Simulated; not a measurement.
Computed results, one entry a study.

**LiCaF3 (Pm-3m): phonons and vibrational spectra**

The structure is cubic, space group Pm-3m (No. 221). The conventional cell has a = 3.720 Å, b = 3.720 Å, c = 3.720 Å, α = 90.00°, β = 90.00°, γ = 90.00°. Li has 6 F at 1.86 Å nearest. Nearest to Ca lie 12 F at 2.63 Å. Nearest to F lie 2 Li at 1.86 Å and 4 Ca at 2.63 Å. Farther neighbours and most contacts between anions are not listed.

```xyz
5
Lattice="3.7200 0.0000 0.0000 0.0000 3.7200 0.0000 0.0000 0.0000 3.7200" Properties=species:S:1:pos:R:3 pbc="T T T"
Li    1.8600    1.8600    1.8600
Ca    0.0000    0.0000    0.0000
F     0.0000    1.8600    1.8600
F     1.8600    1.8600    0.0000
F     1.8600    0.0000    1.8600
```

```
method                                                  : DFT PBE+D3(BJ), scalar-relativistic, plane waves, PAW
program                                                 : unnamed code
settings of one run                                     : cutoff 420 eV, 8×8×8 k-mesh, fixed occupations
cost                                                    : 3 runs, 4.6 min in all on 4 threads of Arm Neoverse N1, shared host (the runs of this entry)
notes                                                   : In the phonons the program treats the change of the C6 weights of the dispersion term with coordination only in part. With the macroscopic field of the longitudinal modes the top of the zone-centre spectrum lies at 645 cm⁻¹, against 567 cm⁻¹ without it. These are harmonic frequencies at zero temperature: anharmonic shifts, linewidths and thermal expansion are left out.
space group after relaxation (within 0.01 Å)            : Pm-3m
volume per atom                                         : 10.3 Å³
gap on the k-mesh                                       : 6.56 eV
highest optical mode at the zone centre (no LO-TO term) : 567 cm⁻¹
top of the zone-centre spectrum with the field          : 645 cm⁻¹
lowest optical zone-centre mode                         : -68.8 cm⁻¹
mean high-frequency dielectric constant                 : 2.45
largest Born charge (third of the trace)                : 2.53 e
imaginary modes at Γ (the only wavevector solved)       : yes
```

A zone-centre mode is imaginary (68.8i cm⁻¹), so this structure is not a minimum of the energy. Without the field, the optical modes at Γ span -69 to 567 cm⁻¹ (negative means imaginary).

[Logs are printed without paths, hosts, clocks, repeated set-up lines and the standing remarks that a program may print on its own settings, such as how far it seeks lower states.]

[Hosts, paths, dates, database ids (printed as entryN), source tags and the programs' standing remarks are cut or masked in the printed files.]
